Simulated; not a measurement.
# V_Cd-V_Se in CdSe (P6_3mc), charge −1

One charge state (−1) of a complex in CdSe (P6_3mc), run in a cell of 72 host atoms with 1 Cd and 1 Se taken out.

Main program and level: unnamed code; plane-wave PAW DFT, r2SCAN; relaxation and single points of a defect supercell at fixed charge in a uniform background.

## 1. Starting point

The cell holds 70 atoms: 35 Cd and 35 Se. Its edges and angles: a = 13.023 Å, b = 13.023 Å, c = 14.159 Å, α = 90.0°, β = 90.0°, γ = 120.0°. It derives from CdSe (space group P6_3mc). Nearest the centre at fractional (0.500, 0.667, 0.469): Cd41 at 3.34 Å, Se38 at 3.34 Å, Cd67 at 3.34 Å, Se12 at 3.34 Å, Cd43 at 3.34 Å, Se36 at 3.34 Å, Cd44 at 4.17 Å, Se35 at 4.17 Å. The cell carries charge −1.

Screening for the image-charge correction: ε∞ = (8.02, 8.02, 8.09), ε0 = (11.43, 11.43, 12.09), computed on the host (DFPT, PBEsol, on the r2SCAN cell), and a cell off the functional's own equilibrium shifts the ionic part.

The cell's shortest repeat is 13.0 Å.

The total moment is held at 1 μB.

## 2. Relaxing the atoms, r2SCAN

Each atom starts 0.05 Å or so off its site in a random direction: a symmetric start keeps its symmetry, and would miss off-centre moves and Jahn–Teller distortions. Forces are taken at one point at (¼, ¼, ¼). The cell holds 1 electron more than the neutral one, with a uniform background that keeps it neutral on the whole. The electron count is odd, so at least one spin is unpaired; this run locks the moment at 1 μB.

qm1_M1.relax/input.yaml

```yaml
crystal:
  lattice:
    - [13.02269516, 0.0, 0.0]
    - [-6.51134758, 11.27798483, 0.0]
    - [0.0, 0.0, 14.15932694]
  atoms:
    - { symbol: Cd, position: [0.11111111, 0.22222222, 2.861e-05] }
    - { symbol: Cd, position: [0.22222222, 0.11111111, 0.25002861] }
    - { symbol: Se, position: [0.11111111, 0.22222222, 0.18797139] }
    - { symbol: Se, position: [0.22222222, 0.11111111, 0.43797139] }
    - { symbol: Cd, position: [0.11111111, 0.22222222, 0.50002861] }
    - { symbol: Cd, position: [0.22222222, 0.11111111, 0.75002861] }
    - { symbol: Se, position: [0.11111111, 0.22222222, 0.68797139] }
    - { symbol: Se, position: [0.22222222, 0.11111111, 0.93797139] }
    - { symbol: Cd, position: [0.11111111, 0.55555556, 2.861e-05] }
    - { symbol: Cd, position: [0.22222222, 0.44444444, 0.25002861] }
    - { symbol: Se, position: [0.11111111, 0.55555556, 0.18797139] }
    - { symbol: Se, position: [0.22222222, 0.44444444, 0.43797139] }
    - { symbol: Cd, position: [0.11111111, 0.55555556, 0.50002861] }
    - { symbol: Cd, position: [0.22222222, 0.44444444, 0.75002861] }
    - { symbol: Se, position: [0.11111111, 0.55555556, 0.68797139] }
    - { symbol: Se, position: [0.22222222, 0.44444444, 0.93797139] }
    - { symbol: Cd, position: [0.11111111, 0.88888889, 2.861e-05] }
    - { symbol: Cd, position: [0.22222222, 0.77777778, 0.25002861] }
    - { symbol: Se, position: [0.11111111, 0.88888889, 0.18797139] }
    - { symbol: Se, position: [0.22222222, 0.77777778, 0.43797139] }
    - { symbol: Cd, position: [0.11111111, 0.88888889, 0.50002861] }
    - { symbol: Cd, position: [0.22222222, 0.77777778, 0.75002861] }
    - { symbol: Se, position: [0.11111111, 0.88888889, 0.68797139] }
    - { symbol: Se, position: [0.22222222, 0.77777778, 0.93797139] }
    - { symbol: Cd, position: [0.44444444, 0.22222222, 2.861e-05] }
    - { symbol: Cd, position: [0.55555556, 0.11111111, 0.25002861] }
    - { symbol: Se, position: [0.44444444, 0.22222222, 0.18797139] }
    - { symbol: Se, position: [0.55555556, 0.11111111, 0.43797139] }
    - { symbol: Cd, position: [0.44444444, 0.22222222, 0.50002861] }
    - { symbol: Cd, position: [0.55555556, 0.11111111, 0.75002861] }
    - { symbol: Se, position: [0.44444444, 0.22222222, 0.68797139] }
    - { symbol: Se, position: [0.55555556, 0.11111111, 0.93797139] }
    - { symbol: Cd, position: [0.44444444, 0.55555556, 2.861e-05] }
    - { symbol: Cd, position: [0.55555556, 0.44444444, 0.25002861] }
    - { symbol: Se, position: [0.44444444, 0.55555556, 0.18797139] }
    - { symbol: Se, position: [0.55555556, 0.44444444, 0.43797139] }
    - { symbol: Cd, position: [0.55555556, 0.44444444, 0.75002861] }
    - { symbol: Se, position: [0.44444444, 0.55555556, 0.68797139] }
    - { symbol: Se, position: [0.55555556, 0.44444444, 0.93797139] }
    - { symbol: Cd, position: [0.44444444, 0.88888889, 2.861e-05] }
    - { symbol: Cd, position: [0.55555556, 0.77777778, 0.25002861] }
    - { symbol: Se, position: [0.44444444, 0.88888889, 0.18797139] }
    - { symbol: Cd, position: [0.44444444, 0.88888889, 0.50002861] }
    - { symbol: Cd, position: [0.55555556, 0.77777778, 0.75002861] }
    - { symbol: Se, position: [0.44444444, 0.88888889, 0.68797139] }
    - { symbol: Se, position: [0.55555556, 0.77777778, 0.93797139] }
    - { symbol: Cd, position: [0.77777778, 0.22222222, 2.861e-05] }
    - { symbol: Cd, position: [0.88888889, 0.11111111, 0.25002861] }
    - { symbol: Se, position: [0.77777778, 0.22222222, 0.18797139] }
    - { symbol: Se, position: [0.88888889, 0.11111111, 0.43797139] }
    - { symbol: Cd, position: [0.77777778, 0.22222222, 0.50002861] }
    - { symbol: Cd, position: [0.88888889, 0.11111111, 0.75002861] }
    - { symbol: Se, position: [0.77777778, 0.22222222, 0.68797139] }
    - { symbol: Se, position: [0.88888889, 0.11111111, 0.93797139] }
    - { symbol: Cd, position: [0.77777778, 0.55555556, 2.861e-05] }
    - { symbol: Cd, position: [0.88888889, 0.44444444, 0.25002861] }
    - { symbol: Se, position: [0.77777778, 0.55555556, 0.18797139] }
    - { symbol: Se, position: [0.88888889, 0.44444444, 0.43797139] }
    - { symbol: Cd, position: [0.77777778, 0.55555556, 0.50002861] }
    - { symbol: Cd, position: [0.88888889, 0.44444444, 0.75002861] }
    - { symbol: Se, position: [0.77777778, 0.55555556, 0.68797139] }
    - { symbol: Se, position: [0.88888889, 0.44444444, 0.93797139] }
    - { symbol: Cd, position: [0.77777778, 0.88888889, 2.861e-05] }
    - { symbol: Cd, position: [0.88888889, 0.77777778, 0.25002861] }
    - { symbol: Se, position: [0.77777778, 0.88888889, 0.18797139] }
    - { symbol: Se, position: [0.88888889, 0.77777778, 0.43797139] }
    - { symbol: Cd, position: [0.77777778, 0.88888889, 0.50002861] }
    - { symbol: Cd, position: [0.88888889, 0.77777778, 0.75002861] }
    - { symbol: Se, position: [0.77777778, 0.88888889, 0.68797139] }
    - { symbol: Se, position: [0.88888889, 0.77777778, 0.93797139] }
  host:
    repeats: [3, 3, 2]
    atoms:
      - { symbol: Cd, position: [0.33333333, 0.66666667, 5.722e-05] }
      - { symbol: Cd, position: [0.66666667, 0.33333333, 0.50005722] }
      - { symbol: Se, position: [0.33333333, 0.66666667, 0.37594278] }
      - { symbol: Se, position: [0.66666667, 0.33333333, 0.87594278] }
total_charge: -1
basis:
  ecutwfc: 500
  xc_grid: 2
hamiltonian:
  xc: r2scan
  pseudopotentials: { kind: paw, paw: { folder: soft_1 } }
kpoints:
  mp_grid: { grid: [1, 1, 1], shift: [0.25, 0.25, 0.25] }
magnetization:
  spin_polarized: true
  initial_magnetization: 1
  spin_locking: { lock_magnetization: hard }
scf:
  occupations: { method: fixed }
  max_iter: 80
output:
  forces: true
  charged_corrections:
    epsilon: [8.02, 8.02, 8.09]
    static_epsilon: [11.43, 11.43, 12.09]
    defect_position: [0.5, 0.666667, 0.469]
relax:
  f_tol: 0.02
  max_steps: 80
  random_displacement: { amplitude: 0.05, seed: 7177 }
checkpoint:
  write: "../qm1_M1.relax.run"
  compress: false
  write_wavefunctions: true
  write_every: 100000
```

Command:

```
$ dft run input.yaml --threads 32 --pin off --max-ram 56524MiB --backend cuda --events-out ev --progress --plain --runs-dir out --max-vram 78GiB
```

Output:

```text
[... repeated set-up lines and file paths are left out, and long positions are rounded to six places ...]
Warning: This run holds its total moment fixed (magnetization.spin_locking.lock_magnetization: hard) and mixes its density by anderson or broyden (scf.mixing.algorithm, typed or taken by auto). Slabs  [...]
Engine: dft, aarch64-unknown-linux-gnu
[...]
Pseudopotential: Cd, paw, valence charge 20, recommended cutoff 500 eV (meta_gga), soft_1/Cd.paw
Pseudopotential: Se, paw, valence charge 16, recommended cutoff 500 eV (meta_gga), soft_1/Se.paw
Functional definition: r2SCAN
[...]
Crystal: 70 atoms, lattice volume = 2079.577 Å³
Basis set: ecut = 500 eV, 52785 PW (Γ), exchange–correlation on 192×192×216 points (8 copies of the dense FFT grid, shifted against one another)
[...]
SCF iter  11: F=-481166.311764 eV  HF=-481166.311760 eV  |F-HF|=3.47e-6  |Δ(HF+E_count)|=   1.75e-5  Δρ=1.29e-5 (↑1.29e-5 ↓1.24e-5)  dr2=8.87e-6  dr2_τ=6.07e-8  dr2_m=6.71e-8  M=1.000 μB ∫|m|=1.113 μB [...]
SCF 1 converged in 11 iterations: F = -481166.311764 eV  dr2 = 8.87e-6
[...]
relax step   1: F+E_penalty+E_count = -481166.31176365 eV  Δ(F+E_penalty+E_count) = +0.000e0 eV  max|allowed force component| = 8.930e-1 eV/Å  Δτ_max = 0.0000 Å  (11 SCF iters, dr2 threshold 1.00e-5 e [...]
[... the SCF cycles and remarks between the steps are left out from here to the last step ...]
relax step   9: F+E_penalty+E_count = -481167.29522476 eV  Δ(F+E_penalty+E_count) = -6.350e-3 eV  max|allowed force component| = 5.107e-2 eV/Å  Δτ_max = 0.1210 Å  (9 SCF iters, dr2 threshold 6.33e-6 e [...]
relax step  10: F+E_penalty+E_count = -481167.30004599 eV  Δ(F+E_penalty+E_count) = -4.821e-3 eV  max|allowed force component| = 3.550e-2 eV/Å  Δτ_max = 0.0555 Å  (9 SCF iters, dr2 threshold 7.73e-7 e [...]
[...]
relax step  12: F+E_penalty+E_count = -481167.30205715 eV  Δ(F+E_penalty+E_count) = -4.586e-4 eV  max|allowed force component| = 6.381e-3 eV/Å  Δτ_max = 0.0228 Å  (10 SCF iters, accepted)
[...]
SCF converged after 2 iterations
[...]
```

It took 42 s on 1 × NVIDIA GB200 with 32 threads of Arm Neoverse V2, shared host; peak memory 6.4 GiB; 1.8 min of CPU time.

The steps of the relaxation:

```csv
step,energy less that of the first step (eV),largest force component (eV/Å)
1,0.0000,0.8930
2,-0.7632,0.4470
3,-0.9128,0.0708
4,-0.9228,0.0903
5,-0.9331,0.0799
6,-0.9558,0.1188
7,-0.9663,0.1106
8,-0.9771,0.0938
9,-0.9835,0.0511
10,-0.9883,0.0355
11,-0.9898,0.0111
12,-0.9903,0.0064
```

The atoms that moved most (Å, from the sites as typed, ahead of the random displacement, the mean shift of all atoms taken out):

```csv
atom,dx,dy,dz,length
Cd41,0.018,-0.079,-0.669,0.674
Cd67,-0.323,0.011,0.047,0.327
Cd43,0.276,0.033,0.061,0.284
Se36,-0.190,0.103,0.085,0.232
Se12,0.176,0.093,0.092,0.219
Cd44,0.009,-0.179,0.113,0.212
Se38,0.006,0.032,-0.198,0.201
Cd10,-0.053,-0.051,0.183,0.197
```

The largest force component ends at 0.0064 eV/Å, within the tolerance of 0.02 eV/Å. The energy fell by 0.99 eV, counted from the randomly displaced start.

Neighbours of the ideal centre at the end:

```csv
atom,distance (Å)
Se36,3.127
Se12,3.147
Se38,3.147
Cd67,3.163
Cd43,3.214
Cd41,3.949
Se35,4.192
Cd44,4.233
```

## 3. Levels and charges at this geometry

Defect states can disperse in a cell of this size, so the energy is taken again at a 2×2×2 shifted mesh, on the relaxed structure. This run also reports how far each state near the gap is spread, and the spin density at the nuclei.

The sampling is now a 2×2×2 shifted mesh.

qm1_M1.point/input.yaml

```yaml
crystal:
  checkpoint: "../qm1_M1.relax.run"
  host: checkpoint
total_charge: -1
basis:
  ecutwfc: 500
  xc_grid: 2
hamiltonian:
  xc: r2scan
  pseudopotentials: { kind: paw, paw: { folder: soft_1 } }
kpoints:
  mp_grid: { grid: [2, 2, 2], shift: [0.5, 0.5, 0.5] }
magnetization:
  spin_polarized: true
  initial_magnetization: 1
  spin_locking: { lock_magnetization: hard }
scf:
  occupations: { method: fermi_dirac, width: 0.01 }
  max_iter: 80
output:
  forces: true
  eigenvalues: true
  charged_corrections:
    epsilon: [8.02, 8.02, 8.09]
    static_epsilon: [11.43, 11.43, 12.09]
    defect_position: [0.5, 0.666667, 0.469]
  eigenstates: { localisation: true }
  populations: true
  efg: {}
checkpoint:
  read: "../qm1_M1.relax.run"
  write: "../qm1_M1.point.run"
  compress: false
  write_wavefunctions: false
  write_every: 100000
```

Output:

```text
[...]
crystal.checkpoint: the structure is that of <dir>, a `relax` run, at its step 12: its result, under r2scan at a charge of -1 e; 70 atoms read, 0 with a starting moment; crystal.structure_sha256 for t [...]
Cd: output.efg is read without spin–orbit coupling, which moves field gradients at and beside such atoms by some per cent and up to a factor of two; PAW files take it under magnetization.noncollinear  [...]
[...]
Crystal: 70 atoms, lattice volume = 2079.577 Å³
Basis set: ecut = 500 eV, 52785 PW (Γ), exchange–correlation on 192×192×216 points (8 copies of the dense FFT grid, shifted against one another)
[...]
k-points: 4 of 8 (time reversal used)
[...]
SCF iter   1: F=—  HF=-481166.402397 eV  |F-HF|=—  |Δ(HF+E_count)|=         —  Δρ=3.76e-4 (↑3.71e-4 ↓3.76e-4)  dr2=1.39e-2  dr2_τ=5.21e-5  dr2_m=5.40e-5  M=1.000 μB ∫|m|=1.112 μB  β_m=1.20  ethr=1.17e [...]
[...]
SCF 1 converged in 10 iterations: F = -481166.429776 eV  dr2 = 4.73e-8
[...]
SCF converged after 10 iterations
[...]
--- Löwdin populations: 70 sites ---
[...]
spilling = 0.005097 (of n_electrons = 1261.000000)
[...]
```

Wall time 25 s (1 × NVIDIA GB200 with 32 threads); peak memory 8.4 GiB.

Under r2SCAN at a 2×2×2 shifted mesh the largest force component on this structure is 0.04 eV/Å.

From eigenstates.tsv, first k-point; energies on the run's zero. The participation number counts the atoms that a state is spread over, of 70; bands count from 0.

```csv
spin,band,energy (eV),occupation,participation,largest share on,share
down,624,5.887,1.00,36.3,Se36,0.08
down,625,5.924,1.00,37.1,Se12,0.07
down,626,5.957,1.00,38.5,Se36,0.08
down,627,6.019,1.00,31.5,Se12,0.11
down,628,6.161,1.00,11.0,Se38,0.25
down,629,6.269,1.00,9.4,Se36,0.24
down,630,7.892,0.00,7.4,Cd67,0.26
down,631,8.691,0.00,57.5,Cd43,0.05
down,632,8.954,0.00,29.3,Cd67,0.10
down,633,9.190,0.00,49.6,Cd41,0.07
down,634,9.407,0.00,46.1,Cd67,0.06
up,625,5.916,1.00,37.6,Se12,0.07
up,626,5.950,1.00,38.6,Se36,0.08
up,627,6.012,1.00,32.0,Se12,0.11
up,628,6.155,1.00,11.2,Se38,0.25
up,629,6.256,1.00,9.7,Se36,0.23
up,630,7.119,1.00,6.6,Cd67,0.27
up,631,8.604,0.00,44.3,Cd43,0.08
up,632,8.822,0.00,24.2,Cd43,0.12
up,633,9.174,0.00,48.0,Cd41,0.08
up,634,9.342,0.00,50.9,Cd67,0.05
up,635,9.442,0.00,51.6,Cd41,0.06
```

Under r2SCAN at the first k-point of a 2×2×2 shifted mesh, the highest filled state is spin up, spread over 7 of 70 atoms, and the lowest empty one, 0.77 eV above it, is spin down, spread over 7 of 70 atoms.

The largest moments in the atoms' spheres: Cd67 0.07, Cd43 0.06, Se50 0.04, Se28 0.03, Se69 0.03, Se45 0.03 μB.

Isotropic hyperfine couplings from the contact spin densities (Fermi contact term with core polarisation, no dipolar part), the largest:

```csv
atom,isotope,distance from the centre (Å),contact spin density (e/Å³),A (MHz)
Cd67,111Cd,3.16,14.3,-2011.2
Cd43,111Cd,3.21,12.1,-1701.6
Cd21,111Cd,6.96,0.821,-115.9
Se50,77Se,5.49,0.858,108.9
Se69,77Se,4.53,0.796,101.0
Se28,77Se,5.50,0.791,100.4
Se45,77Se,4.54,0.740,93.9
Cd29,111Cd,5.35,0.416,-58.7
Cd5,111Cd,5.37,0.416,-58.6
Se66,77Se,4.40,0.419,53.1
```

From the caveats of place-levels on the r2SCAN run of this state at a 2×2×2 shifted mesh, each cut to its opening words:

- charge −1 (1 μB): the far atoms show a dipole or second moment of the defect's charge, for which the correction takes or leaves out 0.058 eV: further moments aren't read, and [...]
- charge −1 (1 μB): flagged: stability check not made

## 4. Summary of results

```json
{
  "charge": "−1",
  "total moment": "1.00 μB, locked in the input",
  "energy gained in the first finished relaxation of this state as set up": "0.99 eV, from the randomly displaced start",
  "largest displacement from the ideal sites": "0.67 Å",
  "atoms nearest to the centre": "Se 3.13, Se 3.15, Se 3.15, Cd 3.16, Cd 3.21, Cd 3.95 Å",
  "highest filled state at the first k-point": "spin up, spread over 7 of 70 atoms",
  "lowest empty state at the first k-point": "0.77 eV above it, spin down, spread over 7 of 70 atoms",
  "largest contact hyperfine coupling": "-2011 MHz (111Cd, Cd67)"
}
```

**Reading.** At charge −1 the cell relaxes by 0.99 eV from its start (a figure that depends in part on that start) in its first finished relaxation; after the last one (r2SCAN) atoms stand up to 0.67 Å from the ideal sites; at the first k-point the highest filled state is spread over 7 of 70 atoms and the lowest empty one lies 0.77 eV above it. place-levels (r2SCAN) holds charge −1 at 1 μB, and puts (0/−1) at 2.01 eV (no change of the lowest state) and (−1/−2) at 0.90 eV (no change of the lowest state) above the valence top, with a gap of 1.10 eV. The energy fell by 0.990 eV from the randomly displaced start; against the sites as typed, Cd41 ends farthest off, by 0.67 Å, once the mean shift is taken out. Against a neutral run at the same places, place-levels reads the difference in charge as narrow (1.20 Å where it is widest against the cell, wide from 1.95 Å); the carrier so read can be that of either run. Keep in mind: r2SCAN makes the gap too small and tends to spread out bound carriers; spin–orbit coupling, which can matter with heavy atoms, is left out.

[Logs are printed without paths, hosts, clocks, repeated set-up lines and the standing remarks that a program may print on its own settings, such as how far it seeks lower states.]

[Hosts, paths, dates, database ids (printed as entryN), source tags and the programs' standing remarks are cut or masked in the printed files.]

[A defect's name tells the site on which it was built; relaxed atoms can leave that site.]

[For some hosts the program warned that the k-mesh of the response run may be too coarse for force constants and the static dielectric constant; such warnings are not shown here.]
